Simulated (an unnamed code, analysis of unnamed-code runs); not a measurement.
# The self-interstitial Na_i (6-fold void) in Na2WO4 (Fd-3m) at charge −1, part 2 of 2

Wanted: the geometry of Na_i (6-fold void) at charge −1 in Na2WO4 (Fd-3m), and the states that it brings. We take a cell of 56 host atoms with 1 Na put in.

unnamed code; plane-wave PAW DFT, PBEsol; relaxation and single points of a defect supercell at fixed charge in a uniform background.

So far: The structure; Geometry, PBEsol.

### Step 2. Geometry, PBEsol (continued)

Level of this step: plane-wave PAW DFT, PBEsol; relaxation of all atoms of a defect supercell at fixed charge in a uniform background (unnamed code).

Relaxation path (22 of 27):

```
step  energy less that of the first step (eV)  largest force component (eV/Å)
   1                                   0.0000                         11.1294
   2                                  -3.7537                          2.9794
   3                                  -5.3008                          0.7541
   5                                  -5.9261                          0.2336
   6                                  -5.9451                          0.1322
   7                                  -5.9511                          0.0834
   8                                  -5.9427                          0.6817
  10                                  -5.9648                          0.1587
  11                                  -5.9690                          0.1302
  12                                  -5.9872                          0.1615
  13                                  -6.0076                          0.2210
  15                                  -6.1028                          0.2871
  16                                  -6.1840                          0.1662
  17                                  -6.2702                          0.1276
  18                                  -6.3600                          0.2532
  20                                  -6.5022                          0.1908
  21                                  -6.5172                          0.3035
  22                                  -6.5525                          0.1334
  23                                  -6.5599                          0.0359
  25                                  -6.5616                          0.0214
  26                                  -6.5618                          0.0118
  27                                  -6.5619                          0.0068
```

Relaxation step 8 was tried and not accepted.

The atoms that moved most (Å, from the sites as typed, ahead of the random displacement, the mean shift of all atoms taken out):

| atom | dx | dy | dz | length |
| --- | --- | --- | --- | --- |
| Na57 | 1.337 | 1.139 | 0.235 | 1.772 |
| Na8 | 0.861 | 0.856 | -0.033 | 1.214 |
| O52 | -0.525 | 0.033 | -0.070 | 0.530 |
| O39 | 0.027 | -0.508 | 0.056 | 0.512 |
| O34 | 0.445 | -0.105 | 0.063 | 0.461 |
| O56 | -0.106 | 0.435 | -0.063 | 0.453 |
| W24 | -0.323 | -0.046 | 0.030 | 0.327 |
| W19 | -0.052 | -0.308 | -0.042 | 0.315 |

The largest force component ends at 0.0068 eV/Å, within the tolerance of 0.01 eV/Å. The energy fell by 6.56 eV, counted from the randomly displaced start.

Neighbours of Na57 at the end:

| atom | distance (Å) |
| --- | --- |
| O39 | 2.145 |
| O52 | 2.146 |
| O28 | 2.456 |
| O44 | 2.504 |
| Na8 | 2.536 |
| O47 | 2.711 |
| O31 | 2.769 |
| Na11 | 2.894 |
| Na16 | 2.925 |

### Step 3. Levels and charges at this geometry

This run also reports how far each state near the gap is spread.

File qm1.point/input.yaml:

```yaml
crystal:
  checkpoint: "../qm1.relax_smeared.run"
  host: checkpoint
total_charge: -1
basis:
  ecutwfc: 420
  xc_grid: 2
hamiltonian:
  xc: pbesol
kpoints:
  mp_grid: { grid: [1, 1, 1] }
scf:
  occupations: { method: fermi_dirac, width: 0.01 }
  max_iter: 60
output:
  forces: true
  eigenvalues: true
  charged_corrections:
    epsilon: 2.87
    static_epsilon: 6.09
    defect_position: [0.625, 0.398085, 0.351915]
  eigenstates: { localisation: true }
  populations: true
  band_densities: [{ bands: [v1, v1] }, { bands: [c1, c1] }]
  write_density: true
  write_potential: true
  volumetric_format: npy
checkpoint:
  read: "../qm1.relax_smeared.run"
  write: "../qm1.point.run"
  compress: false
  write_wavefunctions: false
  write_every: 100000
```

The run is started by

```sh
$ dft run input.yaml --threads 4 --pin off --max-ram 7536MiB --backend cpu --events-out ev --progress --plain --runs-dir out
```

Numbers of over 12 decimals in the logs are rounded to 6 here.

The program printed:

```text
[...]
crystal.checkpoint: the structure is that of <dir>, a `relax` run, at its step 27: its result, under pbesol at a charge of -1 e; 57 atoms read, 0 with a starting moment; crystal.structure_sha256 for this input is
[...]
Crystal: 57 atoms, lattice volume = 755.835 Å³
Basis set: ecut = 420 eV, 14771 PW (Γ), exchange–correlation on 128×128×128 points (8 copies of the dense FFT grid, shifted against one another)
Bands: 286, of which v1, the nominal top of the filled ones, is band 229 counted from 1 (228 counted from 0)
Symmetry: 1 space group operations
[...]
k-points: 1
[...]
Stability of the state it starts from, as read at its close in the unpolarized treatment: not read negative (Ritz values of 1 − χ₀K, real part plus size of imaginary part, from 1.1 to 1.2, by its mixing steps under no symmetry)
[...]
SCF iter   1: F=—  HF=-125117.041268 eV  |F-HF|=—  |Δ(HF+E_count)|=         —  Δρ=8.44e-7  dr2=5.92e-9  ethr=4.09e-12  ⟨swp⟩=5.0  Hψ=709  notcnv=0
[...]
SCF iter   2: F=-125117.041268 eV  HF=-125117.041268 eV  |F-HF|=9.31e-10  |Δ(HF+E_count)|=   1.57e-9  Δρ=4.99e-7  dr2=2.32e-9  ethr=1.29e-12  ⟨swp⟩=6.0  Hψ=1254  notcnv=0
SCF 1 converged in 2 iterations: F = -125117.041268 eV  dr2 = 2.32e-9
[...]
SCF converged after 2 iterations
Free energy (F): -125117.041268 eV
[...]
Internal energy: -125117.041267 eV  (E = F + TS)
E sigma→0 (E₀):  -125117.041268 eV
Entropy (-TS):   -0.000001 eV (-0.000 meV/atom)
Fermi energy:    9.352542 eV
[...]
--- Forces (eV/Å), atoms counted from 1 ---
  atom   1  Na    -0.00119014     0.00126510    -0.00139822
  atom   2  Na    -0.00082101    -0.00008297     0.00068252
  [... 13 atoms left out ...]
  atom  16  Na     0.00032610    -0.00049528    -0.00106583
  [... 2 atoms left out ...]
  atom  19  W      0.00092395    -0.00068826     0.00007184
  [... 4 atoms left out ...]
  atom  24  W      0.00459517    -0.00324294     0.00162639
  [... 6 atoms left out ...]
  atom  31  O     -0.00020422     0.00022954    -0.00100999
  [... 3 atoms left out ...]
  atom  35  O      0.00045514     0.00018889     0.00088479
  [... 3 atoms left out ...]
  atom  39  O      0.00082326    -0.00069102     0.00209440
  [... 7 atoms left out ...]
  atom  47  O     -0.00361444     0.00279099    -0.00115239
  [... 4 atoms left out ...]
  atom  52  O      0.00055735     0.00155627    -0.00273908
  atom  53  O      0.00049325     0.00081916    -0.00203960
  [... 3 atoms left out ...]
  atom  57  Na    -0.00004893    -0.00006465    -0.00028103
  max |Σ_I F_I| component: 2.38e-5 eV/Å
--- Charged-cell corrections in eV (Makov–Payne, q = -1.000 e, ε = 2.870 of the electrons, 6.090 with the ions) ---
[...]
E_corr1          = +0.781392  (monopole, q²α_M/2εL)
  F Makov-Payne    = n/a  (the rows are of the electrons' constant alone; dft place-levels tells what screens the charge)
[...]
--- Band table (eV) ---
[...]
--- Löwdin populations: 57 sites ---
  site symbol       q [e]
     0     Na      8.3292
     1     Na      8.2918
  [... 13 atoms left out ...]
    15     Na      8.3179
  [... 2 atoms left out ...]
    18      W     12.3152
  [... 4 atoms left out ...]
    23      W     12.3174
  [... 6 atoms left out ...]
    30      O      6.7432
  [... 3 atoms left out ...]
    34      O      6.7391
  [... 3 atoms left out ...]
    38      O      6.7474
  [... 7 atoms left out ...]
    46      O      6.7444
  [... 4 atoms left out ...]
    51      O      6.7476
    52      O      6.7400
  [... 3 atoms left out ...]
    56     Na      8.3999
  spilling = 0.004632 (of n_electrons = 458.000000)
--- Band densities, each state counted as filled ---
  window                                       electrons  max residual (eV)  cut levels
  bands: [v1, v1]                               2.000000             2.8e-9           0
  bands: [c1, c1]                               2.000000             6.4e-6           0
```

The job ended after 4.5 s (4 threads of Arm Neoverse V1, shared host; peak memory 0.9 GiB; 15 s of CPU time).

States next to the filling edge at the first k-point, on the run's own zero (eigenstates.tsv). The participation number counts the atoms that a state is spread over, of 57; bands count from 0.

```
spin  band  energy (eV)  occupation  participation  largest share on  share
both   223        4.535        2.00           22.3               O43   0.08
both   224        4.548        2.00           23.8               O42   0.08
both   225        4.558        2.00           23.1               O27   0.07
both   226        4.568        2.00           15.3               O29   0.14
both   227        4.625        2.00           26.0               O53   0.05
both   228        9.222        2.00           39.9               W22   0.05
both   229        9.483        0.00           18.2               W18   0.11
both   230        9.705        0.00           13.3               W20   0.16
both   231        9.715        0.00           12.5               W18   0.14
both   232        9.726        0.00           23.9               W22   0.08
both   233        9.812        0.00           20.5               W24   0.09
```

Under PBEsol at the zone centre alone, the highest filled state is spread over 40 of 57 atoms, and the lowest empty one, 0.26 eV above it, is spread over 18 of 57 atoms.

Löwdin populations of the atoms near the centre, and their excess over far atoms of the same element, which can also hold differences between inequivalent host sites (the log counts sites from 0):

| atom | distance from the centre (Å) | electrons | excess |
| --- | --- | --- | --- |
| Na57 | 1.77 | 8.400 | 0.104 |
| O31 | 1.85 | 6.743 | 0.000 |
| O52 | 2.11 | 6.748 | 0.004 |
| W24 | 2.19 | 12.317 | -0.006 |
| O47 | 2.20 | 6.744 | 0.001 |
| W19 | 2.20 | 12.315 | -0.008 |
| O39 | 2.35 | 6.747 | 0.004 |
| O53 | 2.43 | 6.740 | -0.004 |

Smooth density of the highest filled band in the ab plane at fractional z = 0.352, through the centre, with atoms of Na and O within 0.45 Å of it.

Ten steps, logarithmic in the rise over the least value, from '_' (0.00 × 1e-2 Å⁻³) to '@' (3.10 × 1e-2 Å⁻³), each cell a mean:
```
========----::..__....__..::::::::::::::__++%%%%++..
--==++======--..::**++::__::::::....::::..++%%%%**..
==++++++====--..==##**--__::::::++++--==--::====--::
++++++++====--..--**==..__::::--****==****++==----==
++++++++======--..::..__..::::::==++**######**++====
====++==----++**++==::::::::::--==**##%%%%%%##**++++
++----::::::++####**++--..__..::==**%%%%@@@@%%**%%%%
++==--::**##==**####**==..++**==--**##%%@@@@%%######
****----%%@@##--******==::%%@@**::++##%%%%%%@@%%##**
%%##++::##@@##::++****++::##%%**..==******##%%@@%%%%
%%##**----==::::==******==--++--..====**%%**##%%@@%%
%%##**==::....::==++++**++--::::--====++##****%%%%%%
####++==--::::::::----==++++====++++++==--==**##%%%%
**++====::::::..__....::--====++++++++++====++****##
++==****::::::__::++++::::====++++++++==::..::::==++
--::----::::::__--****::..--====++++==--..**##**--::
::::::::::::::__..----__..----========--::##@@@@++__
::::::::::::....________..::------====++==++%%##==__
::::..______....______............::==**##++--::::::
--....----______________..__..====::::**####**++====
--..--**++::______....______--####++..==**********++
==::--++==..______....______--****--__--==++********
++--......__....______________::::__..::------==++**
++==--::::::::..________......__....::::....----::==
```
Columns run along a (9.1 Å), rows up along b (9.1 Å). Atoms in or near the plane, at fractional coordinates: Na at (0.11, 0.38), Na at (0.63, 0.87), Na at (0.37, 0.12), Na at (0.97, 0.72), O at (0.19, 0.63), O at (0.62, 0.11), O at (0.38, 0.87), O at (0.87, 0.31), O at (0.12, 0.13), O at (0.56, 0.62), O at (0.36, 0.37), O at (0.88, 0.94), Na at (0.77, 0.52).

Smooth density of the lowest empty band in the ab plane at fractional z = 0.352, through the centre, with atoms of Na and O within 0.45 Å of it.

Ten steps, logarithmic in the rise over the least value, from '0' (0.000 Å⁻³) to '9' (0.062 Å⁻³), each cell a mean:
```
01233344431011111013579710
12233334554531100002367640
02233322579852000000015751
01233311259841000000135541
01234414334410000011234431
00134426511222210122333211
00012247622345420223333133
12467546521357732333333123
23589742310259965443333221
33566762000026676532112333
33321453101210244321321333
22100222001220000000222333
21000000001110111000013332
11000002321001222210034432
00000013545432333332157631
00000013357643333444279720
10000000035544333344268742
10011000134444332122334653
00232000123444431146652332
02452011011234454245652011
01354322132123367521111000
10366543122010179831210001
20255544310000368612343112
10134444321000234203466411
```
Columns run along a (9.1 Å), rows up along b (9.1 Å). Atoms in or near the plane, at fractional coordinates: Na at (0.11, 0.38), Na at (0.63, 0.87), Na at (0.37, 0.12), Na at (0.97, 0.72), O at (0.19, 0.63), O at (0.62, 0.11), O at (0.38, 0.87), O at (0.87, 0.31), O at (0.12, 0.13), O at (0.56, 0.62), O at (0.36, 0.37), O at (0.88, 0.94), Na at (0.77, 0.52).

Electrostatic potential energy in the ab plane at fractional z = 0.352, through the centre, with atoms of Na and O within 0.45 Å of it. With pseudopotentials it is smooth inside the atoms' cores, unlike the true potential.

Values in eV, 13 rows by 16 columns, each cell a mean:
```
  8   9  11  11  11   1  -5   8   9   1  -3   7   9 -20 -31   2
  9   9  10   8   6 -26 -38  -2   5 -29 -40  -4   8  -3  -9   7
 -1   7   7   2  -4  -7  -6   9   8  -5 -12   4   9   9   4  -9
-24   5   4  -4  -7  -1   7  11   9   7   9   9   9   7  -8 -43
  0   6 -25 -34  -2   6   9   8 -22 -25   6   8   5   5   2  -9
  9   9  -6 -11   7  10   9   7 -11 -13   6  -6 -28  -8   6   8
  8   6   7  10  11  10   8   6   7   9   8  -8 -32 -10   7   9
  4 -24 -24   4   9  -9 -10   8   9  10   9   7   5   5   7  10
  5 -20 -20   4   8 -13 -13  10  11  10   8   6   3 -26 -27   6
 10   8   7   9  10   8   8  10  11  10   5  -3  -5 -18 -16   9
 10  -2  -6   8   7 -10 -14   5   9  -6 -12  -4  -5   4   9  11
  8 -13 -19   6   4 -29 -36   1   6 -30 -34   0   6   8   9   8
  7   8   9  11   9   3   2   8  10   3   2  10  11   8   5   7
```
Columns run along a (9.1 Å; values clipped at the 3rd and 97th percentile), rows up along b (9.1 Å). Atoms in or near the plane, at fractional coordinates: Na at (0.11, 0.38), Na at (0.63, 0.87), Na at (0.37, 0.12), Na at (0.97, 0.72), O at (0.19, 0.63), O at (0.62, 0.11), O at (0.38, 0.87), O at (0.87, 0.31), O at (0.12, 0.13), O at (0.56, 0.62), O at (0.36, 0.37), O at (0.88, 0.94), Na at (0.77, 0.52).

From the caveats of place-levels on the PBEsol run of this state at the zone centre alone, each cut to its opening words:

- charge −1: it parts from the run at its places by a charge that spreads by about 3.6 Å along one vector (1.6 Å or more is wide), by its potential at epsilon 2.87, taken [...]
- charge −1: its only k-point is the zone centre, where a defect's energies can be off by tenths of an eV or more
- charge −1: its alignment with the host at atomic sites is doubtful: a part of the defect, Na at [0.8750, 0.6250, 0.3750], stands 3.08 Å off the defect's place or the [...]
- charge −1: its displacements don't fall off away from the defect: farther atoms stand 0.15 Å off the host's places

### Step 4. Summary of results

```
charge                                                                 : −1
total moment                                                           : none, the run has no spin polarisation
energy over the lowest state of this charge, uncorrected               : 0.16 eV
energy gained in the first finished relaxation of this state as set up : 6.56 eV, from the start as set up
largest displacement from the places given at the start                : 1.77 Å
neighbours of Na57                                                     : O 2.15, O 2.15, O 2.46, O 2.50, Na 2.54, O 2.71, O 2.77 Å
highest filled state at the first k-point                              : spread over 40 of 57 atoms
lowest empty state at the first k-point                                : 0.26 eV above it, spread over 18 of 57 atoms
```

In words: At charge −1 the cell relaxes by 6.56 eV from its start (a figure that depends in part on that start) in its first finished relaxation; after the last one (PBEsol) atoms stand up to 1.77 Å from the places given at the start; at the first k-point the highest filled state is spread over 40 of 57 atoms and the lowest empty one lies 0.26 eV above it. place-levels (PBEsol) holds charge −1 at 2 μB (lowest) and 0 μB (0.16 eV over the lowest). Another run of this charge, with another spin or start, lies 0.16 eV lower under PBEsol at the zone centre alone, a margin that sampling or further relaxation can turn. The energy fell by 6.562 eV from the randomly displaced start; against the sites as typed, Na57 ends farthest off, by 1.77 Å, once the mean shift is taken out. Na57 ends 1.77 Å from where it was put, so the defect's name tells the start alone. Atoms in the farther half of the cell moved by 0.10 Å (median): the host may distort by itself, the coarse k-points may move its atoms, or the cell is too small for the defect's strain, so these moves and energies may not be those of an isolated defect. What this leaves open: sampling at the zone centre alone can move energies of charged and open-shell states by tenths of an eV or more in cells of this size; PBEsol makes the gap too small and tends to spread out bound carriers; spin–orbit coupling, which can matter with heavy atoms, is left out.

[Logs are printed without paths, hosts, clocks, repeated set-up lines and the standing remarks that a program may print on its own settings, such as how far it seeks lower states.]

[Hosts, paths, dates, database ids (printed as entryN), source tags and the programs' standing remarks are cut or masked in the printed files.]

[A defect's name tells the site on which it was built; relaxed atoms can leave that site.]

[For some hosts the program warned that the k-mesh of the response run may be too coarse for force constants and the static dielectric constant; such warnings are not shown here.]
